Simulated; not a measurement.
## SrO (Fm-3m): Se_O, q = −1

Aim: the structure, spin and electronic states of Se_O in SrO (Fm-3m) with charge −1. The model is a cell of 54 host atoms with 1 O taken out and 1 Se put in.

Program: an electronic-structure code. Level of theory: plane-wave PAW DFT, r2SCAN; relaxation and single points of a defect supercell at fixed charge in a uniform background. Results are calculated unless marked as measured.

### 1. Starting point

The cell holds 54 atoms: 27 Sr, 26 O and 1 Se. Cell: a = 10.947 Å, b = 10.947 Å, c = 10.947 Å, α = 60.0°, β = 60.0°, γ = 60.0°. It derives from SrO (space group Fm-3m). Nearest the centre at fractional (0.667, 0.667, 0.333): Se52 at 0.00 Å, Sr27 at 2.58 Å, Sr33 at 2.58 Å, Sr31 at 2.58 Å, Sr43 at 2.58 Å, Sr45 at 2.58 Å, Sr49 at 2.58 Å, O46 at 3.65 Å. The cell carries charge −1.

As a file:

```xyz
54
Lattice="0.0000 7.7404 7.7404 7.7404 0.0000 7.7404 7.7404 7.7404 0.0000" Properties=species:S:1:pos:R:3 pbc="T T T"
Sr    2.5801    2.5801    2.5801
O     0.0000    0.0000    0.0000
Sr    5.1603    5.1603    2.5801
O     2.5801    2.5801    0.0000
Sr    7.7404    7.7404    2.5801
O     5.1603    5.1603    0.0000
Sr    5.1603    2.5801    5.1603
O     2.5801    0.0000    2.5801
Sr    7.7404    5.1603    5.1603
O     5.1603    2.5801    2.5801
Sr   10.3205    7.7404    5.1603
O     7.7404    5.1603    2.5801
Sr    7.7404    2.5801    7.7404
O     5.1603    0.0000    5.1603
Sr   10.3205    5.1603    7.7404
O     7.7404    2.5801    5.1603
Sr   12.9007    7.7404    7.7404
O    10.3205    5.1603    5.1603
Sr    2.5801    5.1603    5.1603
O     0.0000    2.5801    2.5801
Sr    5.1603    7.7404    5.1603
O     2.5801    5.1603    2.5801
Sr    7.7404   10.3205    5.1603
O     5.1603    7.7404    2.5801
Sr    5.1603    5.1603    7.7404
O     2.5801    2.5801    5.1603
Sr    7.7404    7.7404    7.7404
O     5.1603    5.1603    5.1603
Sr   10.3205   10.3205    7.7404
O     7.7404    7.7404    5.1603
Sr    7.7404    5.1603   10.3205
O     5.1603    2.5801    7.7404
Sr   10.3205    7.7404   10.3205
O     7.7404    5.1603    7.7404
Sr   12.9007   10.3205   10.3205
O    10.3205    7.7404    7.7404
Sr    2.5801    7.7404    7.7404
O     0.0000    5.1603    5.1603
Sr    5.1603   10.3205    7.7404
O     2.5801    7.7404    5.1603
Sr    7.7404   12.9007    7.7404
O     5.1603   10.3205    5.1603
Sr    5.1603    7.7404   10.3205
O     2.5801    5.1603    7.7404
Sr    7.7404   10.3205   10.3205
O     5.1603    7.7404    7.7404
Sr   10.3205   12.9007   10.3205
O     7.7404   10.3205    7.7404
Sr    7.7404    7.7404   12.9007
O     5.1603    5.1603   10.3205
Sr   10.3205   10.3205   12.9007
Se    7.7404    7.7404   10.3205
Sr   12.9007   12.9007   12.9007
O    10.3205   10.3205   10.3205
```

The host's dielectric constants go in as inputs: 3.86 for the electrons alone, 21.43 with the ions, computed on the host (DFPT, PBEsol, on the r2SCAN cell), and a cell off the functional's own equilibrium shifts the ionic part.

The cell's shortest repeat is 10.9 Å.

The run is spin-polarised, with the moment locked to 1 μB.

### 2. Relaxation, r2SCAN

Each atom starts 0.05 Å or so off its site in a random direction: a symmetric start keeps its symmetry, and would miss off-centre moves and Jahn–Teller distortions. Forces are taken at one point at (¼, ¼, ¼). The cell holds 1 electron more than the neutral one, with a uniform background that keeps it neutral on the whole. The electron count is odd, so at least one spin is unpaired; this run locks the moment at 1 μB.

The input, qm1_M1.relax/input.yaml:

```yaml
crystal:
  lattice:
    - [0.0, 2.58013597, 2.58013597]
    - [2.58013597, 0.0, 2.58013597]
    - [2.58013597, 2.58013597, 0.0]
  atoms:
    - { symbol: Sr, position: [0.5, 0.5, 0.5] }
    - { symbol: O, position: [0.0, 0.0, 0.0] }
  supercell: [3, 3, 3]
  defects: [{ substitution: { at: 51, symbol: Se } }]
total_charge: -1
basis:
  ecutwfc: 500
  xc_grid: 2
hamiltonian:
  xc: r2scan
  pseudopotentials: { kind: paw, paw: { folder: soft_1 } }
kpoints:
  mp_grid: { grid: [1, 1, 1], shift: [0.25, 0.25, 0.25] }
magnetization:
  spin_polarized: true
  initial_magnetization: 1
  spin_locking: { lock_magnetization: hard }
scf:
  occupations: { method: fixed }
  max_iter: 100
output:
  forces: true
  charged_corrections: { epsilon: 3.86, static_epsilon: 21.43 }
relax:
  f_tol: 0.02
  max_steps: 80
  random_displacement: { amplitude: 0.05, seed: 5374 }
checkpoint:
  write: "../qm1_M1.relax.run"
  compress: false
  write_wavefunctions: true
  write_every: 100000
```

Run with:

```console
$ dft run input.yaml --threads 4 --pin off --max-ram 15073MiB --backend cpu --events-out ev --progress --plain --runs-dir out
```

Numbers of over 12 decimals in the logs are rounded to 6 here.

Log:

```text
[... repeated set-up lines and file paths are left out, and long positions are rounded to six places ...]
Warning: This run holds its total moment fixed (magnetization.spin_locking.lock_magnetization: hard) and mixes its density by anderson or broyden (scf.mixing.algorithm, typed or taken by auto). [...]
Engine: dft, aarch64-unknown-linux-gnu
Pseudopotentials: kind: paw
Pseudopotential: Sr, paw, valence charge 10, recommended cutoff 500 eV (meta_gga), soft_1/Sr.paw
Pseudopotential: O, paw, valence charge 6, recommended cutoff 500 eV (meta_gga), soft_1/O.paw
Pseudopotential: Se, paw, valence charge 16, recommended cutoff 500 eV (meta_gga), soft_1/Se.paw
Functional definition: r2SCAN
  parameter k0 = 0.174
  parameter k1 = 0.065
  parameter a1 = 4.9479
  exchange = r2scan_x(k0 = k0, k1 = k1, a1 = a1)
  correlation = r2scan_c
Crystal: 54 atoms, lattice volume = 927.516 Å³
Basis set: ecut = 500 eV, 23505 PW (Γ), exchange–correlation on 160×160×160 points (8 copies of the dense FFT grid, shifted against one another)
Bands: 276, of which v1, the nominal top of the filled ones, is band 222 counted from 1 (221 counted from 0)
Symmetry: 1 space group operations
k-points: 1
Non-local potential: Sr, projectors of the file, l = 0: 3, l = 1: 2, l = 2: 2
Non-local potential: O, projectors of the file, l = 0: 2, l = 1: 2, l = 2: 1
Non-local potential: Se, projectors of the file, l = 0: 2, l = 1: 2, l = 2: 3, l = 3: 1
PAW form: soft (Blöchl's): semilocal exchange-correlation on the pseudo side does not see the compensation charge
PAW frozen core: Sr, regenerated for the run's functional (the file was generated under x = pbe(κ = 0.804, μ = 0.219515), c = pbe(β = 0.066725))
PAW frozen core: O, regenerated for the run's functional (the file was generated under x = pbe(κ = 0.804, μ = 0.219515), c = pbe(β = 0.066725))
PAW frozen core: Se, regenerated for the run's functional (the file was generated under x = pbe(κ = 0.804, μ = 0.219515), c = pbe(β = 0.066725))
PAW one-centre angular grid: Sr, 302 points (default); XC on 160 Gauss nodes
PAW one-centre angular grid: O, 302 points (default); XC on 160 Gauss nodes
PAW one-centre angular grid: Se, 590 points (default); XC on 160 Gauss nodes
Initial density: superposition of atomic densities (chi_scale 0.1, normalization cell, long waves kept (reshape's long-wave potential 0.27 eV rms))
Starting moments: Σ|m| = 1 μB on 54 of 54 sites
Initial wavefunctions: pseudopotential atomic-orbital guess
Functional: x = r2scan, c = r2scan; τ floored in thin density (d = 2e-4 eV/Å³)
SCF iter   1: F=—  HF=-116328.510616 eV  |F-HF|=—  |Δ(HF+E_count)|=         —  Δρ=4.17e-2 (↑4.17e-2 ↓4.10e-2)  dr2=5.90e1  dr2_τ=5.27e-1  dr2_m=2.37e-2  M=1.000 μB ∫|m|=1.030 μB  β_m=1.20  ethr=3.10e-3  ⟨swp⟩=9.0  Hψ=2144  notcnv=0  defer=104
preconditioner: auto → Resta (q_TF=auto, 2.412 Å⁻¹)  ε∞=3.3  [insulator: Δε(μ)=0.071 eV  Ē_g=15.815 eV  n_scr=228 (ndim 8)  ℏωp=23.7 eV  f_vac=0.000  ε∞_Penn≈3.3]
spin=Collinear: Resta preconditioning applied to the charge; magnetization (m = ρ↑ − ρ↓) channel mixes plain (no charge-response kernel on spin).
SCF iter   2: F=—  HF=-116323.147462 eV  |F-HF|=—  |Δ(HF+E_count)|=    5.36e0  Δρ=1.56e-2 (↑1.55e-2 ↓1.56e-2)  dr2=1.13e1  dr2_τ=2.15e-1  dr2_m=1.65e-3  M=1.000 μB ∫|m|=1.134 μB  β_m=1.20  ethr=3.10e-3  ⟨swp⟩=5.0  Hψ=797  notcnv=0  defer=105  κ⁻¹=1.0e0(r=1)
SCF iter   3: F=—  HF=-116323.215696 eV  |F-HF|=—  |Δ(HF+E_count)|=   6.82e-2  Δρ=1.01e-2 (↑1.00e-2 ↓1.01e-2)  dr2=4.89e0  dr2_τ=3.46e-2  dr2_m=6.60e-4  M=1.000 μB ∫|m|=1.139 μB  β_m=1.20  ethr=2.55e-3  ⟨swp⟩=5.0  Hψ=624  notcnv=0  defer=103  κ⁻¹=3.3e-2(r=2)
SCF iter   4: F=—  HF=-116324.434726 eV  |F-HF|=—  |Δ(HF+E_count)|=    1.22e0  Δρ=3.93e-3 (↑3.93e-3 ↓3.91e-3)  dr2=6.80e-1  dr2_τ=5.04e-3  dr2_m=5.74e-4  M=1.000 μB ∫|m|=1.142 μB  β_m=1.20  ethr=1.10e-3  ⟨swp⟩=6.5  Hψ=1053  notcnv=0  defer=104  κ⁻¹=7.2e-3(r=3)
SCF iter   5: F=—  HF=-116324.542491 eV  |F-HF|=—  |Δ(HF+E_count)|=   1.08e-1  Δρ=2.17e-3 (↑2.17e-3 ↓2.14e-3)  dr2=1.87e-1  dr2_τ=1.81e-3  dr2_m=3.07e-4  M=1.000 μB ∫|m|=1.147 μB  β_m=1.20  ethr=1.53e-4  ⟨swp⟩=3.5  Hψ=843  notcnv=0  defer=105  κ⁻¹=1.1e-3(r=4)
SCF iter   6: F=—  HF=-116324.571290 eV  |F-HF|=—  |Δ(HF+E_count)|=   2.88e-2  Δρ=8.30e-4 (↑8.23e-4 ↓8.30e-4)  dr2=2.25e-2  dr2_τ=2.71e-4  dr2_m=3.77e-4  M=1.000 μB ∫|m|=1.154 μB  β_m=1.20  ethr=4.22e-5  ⟨swp⟩=6.5  Hψ=950  notcnv=0  defer=105  κ⁻¹=1.2e-4(r=5)
SCF iter   7: F=—  HF=-116324.576086 eV  |F-HF|=—  |Δ(HF+E_count)|=   4.80e-3  Δρ=5.00e-4 (↑5.00e-4 ↓4.80e-4)  dr2=9.62e-3  dr2_τ=8.55e-5  dr2_m=7.20e-5  M=1.000 μB ∫|m|=1.151 μB  β_m=1.20  ethr=5.08e-6  ⟨swp⟩=4.0  Hψ=771  notcnv=0  defer=105  κ⁻¹=7.7e-5(r=6)
SCF iter   8: F=—  HF=-116324.580009 eV  |F-HF|=—  |Δ(HF+E_count)|=   3.92e-3  Δρ=2.34e-4 (↑2.05e-4 ↓2.34e-4)  dr2=2.13e-3  dr2_τ=2.06e-5  dr2_m=3.06e-5  M=1.000 μB ∫|m|=1.150 μB  β_m=1.20  ethr=2.17e-6  ⟨swp⟩=4.0  Hψ=892  notcnv=0  defer=105  κ⁻¹=2.9e-5(r=7)
SCF iter   9: F=—  HF=-116324.580529 eV  |F-HF|=—  |Δ(HF+E_count)|=   5.20e-4  Δρ=1.11e-4 (↑1.04e-4 ↓1.11e-4)  dr2=5.74e-4  dr2_τ=3.25e-6  dr2_m=7.33e-6  M=1.000 μB ∫|m|=1.149 μB  β_m=1.20  ethr=4.81e-7  ⟨swp⟩=3.0  Hψ=916  notcnv=0  defer=105  κ⁻¹=6.9e-6(r=8)
SCF iter  10: F=—  HF=-116324.580592 eV  |F-HF|=—  |Δ(HF+E_count)|=   6.27e-5  Δρ=6.16e-5 (↑6.05e-5 ↓6.16e-5)  dr2=1.68e-4  dr2_τ=1.22e-6  dr2_m=2.58e-6  M=1.000 μB ∫|m|=1.148 μB  β_m=1.20  ethr=1.30e-7  ⟨swp⟩=3.0  Hψ=787  notcnv=0  defer=105  κ⁻¹=1.3e-5(r=8)
SCF iter  11: F=—  HF=-116324.580598 eV  |F-HF|=—  |Δ(HF+E_count)|=   5.74e-6  Δρ=3.82e-5 (↑3.64e-5 ↓3.82e-5)  dr2=4.82e-5  dr2_τ=5.59e-7  dr2_m=7.98e-7  M=1.000 μB ∫|m|=1.148 μB  β_m=1.20  ethr=3.80e-8  ⟨swp⟩=3.0  Hψ=817  notcnv=0  defer=105  κ⁻¹=7.3e-6(r=8)
SCF iter  12: F=—  HF=-116324.580613 eV  |F-HF|=—  |Δ(HF+E_count)|=   1.54e-5  Δρ=2.06e-5 (↑1.92e-5 ↓2.06e-5)  dr2=1.25e-5  dr2_τ=1.57e-7  dr2_m=5.10e-7  M=1.000 μB ∫|m|=1.148 μB  β_m=1.20  ethr=1.09e-8  ⟨swp⟩=3.0  Hψ=787  notcnv=0  defer=105  κ⁻¹=2.2e-5(r=8)
SCF iter  13: F=—  HF=-116324.580618 eV  |F-HF|=—  |Δ(HF+E_count)|=   5.33e-6  Δρ=1.35e-5 (↑1.35e-5 ↓1.09e-5)  dr2=5.19e-6  dr2_τ=5.18e-8  dr2_m=2.84e-7  M=1.000 μB ∫|m|=1.147 μB  β_m=1.20  ethr=2.26e-9  ⟨swp⟩=6.0  Hψ=1596  notcnv=0  κ⁻¹=1.8e-5(r=8)
SCF iter  14: F=—  HF=-116324.580619 eV  |F-HF|=—  |Δ(HF+E_count)|=   5.91e-7  Δρ=1.06e-5 (↑1.06e-5 ↓8.38e-6)  dr2=3.35e-6  dr2_τ=3.09e-8  dr2_m=7.75e-8  M=1.000 μB ∫|m|=1.147 μB  β_m=1.20  ethr=1.17e-9  ⟨swp⟩=5.5  Hψ=1525  notcnv=0  κ⁻¹=3.3e-5(r=8)
[...]
SCF iter   5: F=—  HF=-116327.396505 eV  |F-HF|=—  |Δ(HF+E_count)|=   1.78e-3  Δρ=1.13e-5 (↑1.10e-5 ↓1.13e-5)  dr2=5.40e-6  dr2_τ=5.14e-8  dr2_m=2.11e-8  M=1.000 μB ∫|m|=1.157 μB  β_m=1.20  ethr=7.56e-9  ⟨swp⟩=2.0  Hψ=812  notcnv=0  defer=93  κ⁻¹=7.7e-4(r=4)
SCF iter   6: F=—  HF=-116327.396505 eV  |F-HF|=—  |Δ(HF+E_count)|=   1.12e-8  Δρ=5.92e-6 (↑5.92e-6 ↓5.66e-6)  dr2=1.36e-6  dr2_τ=1.16e-8  dr2_m=2.62e-8  M=1.000 μB ∫|m|=1.157 μB  β_m=1.20  ethr=1.22e-9  ⟨swp⟩=2.0  Hψ=770  notcnv=0  defer=93  κ⁻¹=3.1e-4(r=5)
SCF iter   7: F=—  HF=-116327.396505 eV  |F-HF|=—  |Δ(HF+E_count)|=   1.95e-7  Δρ=3.19e-6 (↑3.19e-6 ↓2.37e-6)  dr2=2.31e-7  dr2_τ=2.30e-9  dr2_m=2.51e-8  M=1.000 μB ∫|m|=1.157 μB  β_m=1.20  ethr=3.06e-10  ⟨swp⟩=2.0  Hψ=785  notcnv=0  defer=93  κ⁻¹=1.1e-4(r=6)
SCF iter   8: F=—  HF=-116327.396505 eV  |F-HF|=—  |Δ(HF+E_count)|=   4.63e-8  Δρ=1.66e-6 (↑1.59e-6 ↓1.66e-6)  dr2=5.64e-8  dr2_τ=1.02e-9  dr2_m=1.21e-9  M=1.000 μB ∫|m|=1.157 μB  β_m=1.20  ethr=2.26e-11  ⟨swp⟩=5.0  Hψ=1765  notcnv=0  κ⁻¹=1.3e-5(r=7)
SCF iter   9: F=—  HF=-116327.396505 eV  |F-HF|=—  |Δ(HF+E_count)|=   1.24e-8  Δρ=1.05e-6 (↑1.05e-6 ↓9.46e-7)  dr2=1.87e-8  dr2_τ=4.28e-10  dr2_m=5.03e-10  M=1.000 μB ∫|m|=1.157 μB  β_m=1.20  ethr=1.27e-11  ⟨swp⟩=3.5  Hψ=1410  notcnv=0  κ⁻¹=4.3e-6(r=8)
SCF iter  10: F=-116327.396505 eV  HF=-116327.396505 eV  |F-HF|=3.93e-10  |Δ(HF+E_count)|=   5.59e-9  Δρ=2.81e-7 (↑2.81e-7 ↓2.80e-7)  dr2=1.79e-9  dr2_τ=3.90e-11  dr2_m=2.84e-11  M=1.000 μB ∫|m|=1.157 μB  ethr=4.21e-12  ⟨swp⟩=3.5  Hψ=1331  notcnv=0
SCF 8 converged in 10 iterations: F = -116327.396505 eV  dr2 = 1.79e-9
relax step   8: F+E_penalty+E_count = -116327.39650543 eV  Δ(F+E_penalty+E_count) = -7.905e-5 eV  max|allowed force component| = 1.050e-2 eV/Å  Δτ_max = 0.0044 Å  (10 SCF iters, accepted)
NSCF: frozen V_eff on 1 k-points
the band table was solved once a step of the walk had ended and its energy, with any forces and stress, was formed, with the checks that follow a solve (2929 applications of the Hamiltonian). They found nothing against the state; [...]
iter 1 solved again at ethr=1.00e-12 eV; its pass at ethr=3.10e-3 eV (dr2=1.89e-9 eV) is discarded
SCF iter   1: F=—  HF=-116327.396505 eV  |F-HF|=—  |Δ(HF+E_count)|=         —  Δρ=2.81e-7 (↑2.81e-7 ↓2.80e-7)  dr2=1.80e-9  dr2_τ=3.85e-11  dr2_m=2.85e-11  M=1.000 μB ∫|m|=1.157 μB  β_m=1.20  ethr=1.00e-12  ⟨swp⟩=2.0  Hψ=1973  notcnv=0
SCF iter   2: F=-116327.396505 eV  HF=-116327.396505 eV  |F-HF|=5.24e-10  |Δ(HF+E_count)|=  5.82e-11  Δρ=2.12e-7 (↑2.12e-7 ↓2.00e-7)  dr2=1.16e-9  dr2_τ=1.89e-11  dr2_m=4.27e-12  M=1.000 μB ∫|m|=1.157 μB  ethr=1.00e-12  ⟨swp⟩=2.0  Hψ=969  notcnv=0
SCF 9 converged in 2 iterations: F = -116327.396505 eV  dr2 = 1.16e-9
NSCF: frozen V_eff on 1 k-points
the band table was solved once a step of the walk had ended and its energy, with any forces and stress, was formed, with the checks that follow a solve (1979 applications of the Hamiltonian). They found nothing against the state; [...]
SCF converged after 2 iterations
Stability not checked: this state was not tested for a lower state beside it, because the mixer in use, unlike msr1, does not test its closes by its own steps (another_mixer; see scf.mixing.algorithm and scf.lower_state_search)
Magnetization: 1.0000 μB (222.0000 up, 221.0000 down)
Absolute magnetization: 1.1499 μB (∫|ρ↑−ρ↓|, with the PAW one-centre terms)
Spin contamination: 0.0004 ħ² per cell (⟨S²⟩ above its minimum at these occupations)
Per-site moments (μB) at R_I (Å): [(0.00941686, 1.047700), (-0.00104092, 0.998698), (0.00941924, 1.047547), [... 51 left out ...]
Free energy (F): -116327.396505 eV
Harris-Foulkes:  -116327.396505 eV  (|F-HF|=5.24e-10)
Internal energy: -116327.396505 eV  (E = F + TS)
E sigma→0 (E₀):  -116327.396505 eV
Fermi energy:    11.805422 (↑ 11.805422, ↓ 7.880921) eV
--- Per-component energies (eV) ---
  E_band       = -2190.590996
  E_kinetic    = 10934.085506
  E_local      = -26261.649417  (includes V_loc(G=0)·N_el)
  E_nonlocal   = 7270.050990
  E_hartree    = 7719.743218
  E_xc         = -6455.320761
  E_vxc        = -7465.003528  (∫ρ·V_xc dr)
  E_paw        = -79638.123902  (= ΣΔE_a)
  E_vpaw       = -2532.609837  (= ΣTr[D̂ρ^β])
  E_aug_tail   = 0.007109  (compensation charges beyond the density's cutoff)
  E_vtau       = 425.041748  (kinetic-family band-sum trace: ∫τ·v_τ [+ j·A + Jᵃ·Aᵃ] dr)
  E_ewald      = -29889.651042
  E_core_change = -6.538207  (= ΣΔE_core)
  E_smearing   = -0.000000  (= −TS)
  E_closure    = -0.000000  (closes the sum)
  E_deformation_potential = -18.822242  (in the stress; not in F)
  Σ components = -116327.396505   (vs F -116327.396505, Δ=0.00e0)
--- Forces (eV/Å), atoms counted from 1 ---
  atom   1  Sr    -0.00104737    -0.00182169     0.00059589
  atom   2  O     -0.00491709     0.00346930    -0.00278803
  [... 24 atoms left out ...]
  atom  27  Sr     0.00404945    -0.00305320     0.00651623
  [... 3 atoms left out ...]
  atom  31  Sr    -0.00616648    -0.00158116     0.00557465
  [... 1 atom left out ...]
  atom  33  Sr    -0.00032767     0.00642396     0.00007643
  [... 2 atoms left out ...]
  atom  36  O     -0.00144640     0.00094223     0.00188685
  [... 6 atoms left out ...]
  atom  43  Sr     0.00338968     0.00066729    -0.00267156
  [... 1 atom left out ...]
  atom  45  Sr    -0.00149250     0.00251388     0.00453225
  [... 2 atoms left out ...]
  atom  48  O      0.00267665     0.00053495    -0.00163416
  atom  49  Sr     0.00644040    -0.00552384    -0.00138927
  [... 2 atoms left out ...]
  atom  52  Se    -0.00018718    -0.00062087    -0.00054955
  [... 1 atom left out ...]
  atom  54  O     -0.00231813     0.00300046    -0.00123216
  max |Σ_I F_I| component: 1.99e-3 eV/Å
--- Charged-cell corrections in eV (Makov–Payne, q = -1.000 e, ε = 21.430) ---
  F (periodic)     = -116327.396505  (uncorrected; the corrections below are reported, never added to it)
  E_corr1          = +0.099502  (monopole, q²α_M/2εL)
  F Makov-Payne    = -116327.297003  (F + E_corr1; no measured alignment; for a localised charge, not one spread in a band: unchecked)
  no potential alignment in this run, which stands beside a crystal: run the host's input off dft write-host-input, and read the two finished runs by dft place-levels (neither reads a slab, a wire or a sheet, whose cell leaves a vacuum)
--- Band table (eV) ---
  k-point 0 ↑: bands = ["-37.5907", "-37.5907", "-37.5809", "-37.5780", [... 268 left out ...] "15.7018", "15.7412", "16.0355", "16.1003"]
  k-point 0 ↓: bands = ["-37.5913", "-37.5913", "-37.5813", "-37.5778", [... 268 left out ...] "15.7316", "15.7666", "16.0636", "16.1307"]
--- Relaxed structure (8 steps of the walk, 7 accepted, 0 SCFs on fresh bases) ---
  F+E_penalty+E_count = -116327.39650543 eV   max|allowed force component| = 1.050e-2 eV/Å
  atoms:
    - { symbol: Sr, position: [0.167083, 0.165799, 0.168371] }
    - { symbol: O, position: [0.003015, 0.004444, -0.003144] }
    [... 24 atoms left out ...]
    - { symbol: Sr, position: [0.486868, 0.485062, 0.514972] }
    [... 3 atoms left out ...]
    - { symbol: Sr, position: [0.485312, 0.847484, 0.154170] }
    [... 1 atom left out ...]
    - { symbol: Sr, position: [0.485753, 0.847982, 0.513865] }
    [... 2 atoms left out ...]
    - { symbol: O, position: [0.328821, 0.666528, 0.671882] }
    [... 6 atoms left out ...]
    - { symbol: Sr, position: [0.847761, 0.486660, 0.152512] }
    [... 1 atom left out ...]
    - { symbol: Sr, position: [0.846629, 0.485600, 0.515412] }
    [... 2 atoms left out ...]
    - { symbol: O, position: [0.666885, 0.329310, 0.671081] }
    - { symbol: Sr, position: [0.848339, 0.846344, 0.152966] }
    [... 2 atoms left out ...]
    - { symbol: Se, position: [0.666781, 0.666531, 0.333984] }
    [... 1 atom left out ...]
    - { symbol: O, position: [0.666580, 0.667286, 0.671093] }
```

Run time: 6.1 min. Hardware: 4 threads of Arm Neoverse V2, shared host; peak memory 4 GiB; 24 min of CPU time.

Relaxation path:

| step | energy less that of the first step (eV) | largest force component (eV/Å) |
| --- | --- | --- |
| 1 | 0.0000 | 4.2198 |
| 2 | -2.4652 | 0.5971 |
| 3 | -2.8039 | 0.1092 |
| 4 | -2.8125 | 0.0617 |
| 5 | -2.8144 | 0.0271 |
| 6 | -2.8138 | 0.0404 |
| 7 | -2.8158 | 0.0120 |
| 8 | -2.8159 | 0.0105 |

Relaxation step 6 was tried and not accepted.

The atoms that moved most (Å, from the sites as typed, ahead of the random displacement, the mean shift of all atoms taken out):

| atom | dx | dy | dz | length |
| --- | --- | --- | --- | --- |
| Sr49 | -0.009 | 0.004 | 0.217 | 0.217 |
| Sr27 | -0.004 | 0.008 | -0.217 | 0.217 |
| Sr33 | 0.217 | -0.009 | 0.003 | 0.217 |
| Sr43 | -0.217 | -0.004 | 0.009 | 0.217 |
| Sr45 | 0.004 | 0.216 | -0.008 | 0.217 |
| Sr31 | 0.009 | -0.216 | -0.004 | 0.216 |
| O2 | 0.006 | -0.007 | 0.058 | 0.059 |
| O24 | 0.058 | 0.006 | -0.006 | 0.058 |

The largest force component ends at 0.0105 eV/Å, within the tolerance of 0.02 eV/Å. The energy fell by 2.82 eV, counted from the randomly displaced start.

Neighbours of Se52 at the end:

| atom | distance (Å) |
| --- | --- |
| Sr45 | 2.796 |
| Sr31 | 2.796 |
| Sr33 | 2.797 |
| Sr43 | 2.797 |
| Sr49 | 2.797 |
| Sr27 | 2.797 |
| O48 | 3.691 |
| O22 | 3.691 |
| O14 | 3.692 |
| O46 | 3.693 |
| O16 | 3.693 |
| O54 | 3.693 |
| O40 | 3.693 |
| O34 | 3.694 |
| O50 | 3.694 |
| O10 | 3.698 |

(Continued in part 2 of 2.)

[Logs are printed without paths, hosts, clocks, repeated set-up lines and the standing remarks that a program may print on its own settings, such as how far it seeks lower states.]

[Hosts, paths, dates, database ids (printed as entryN), source tags and the programs' standing remarks are cut or masked in the printed files.]

[A defect's name tells the site on which it was built; relaxed atoms can leave that site.]

[For some hosts the program warned that the k-mesh of the response run may be too coarse for force constants and the static dielectric constant; such warnings are not shown here.]
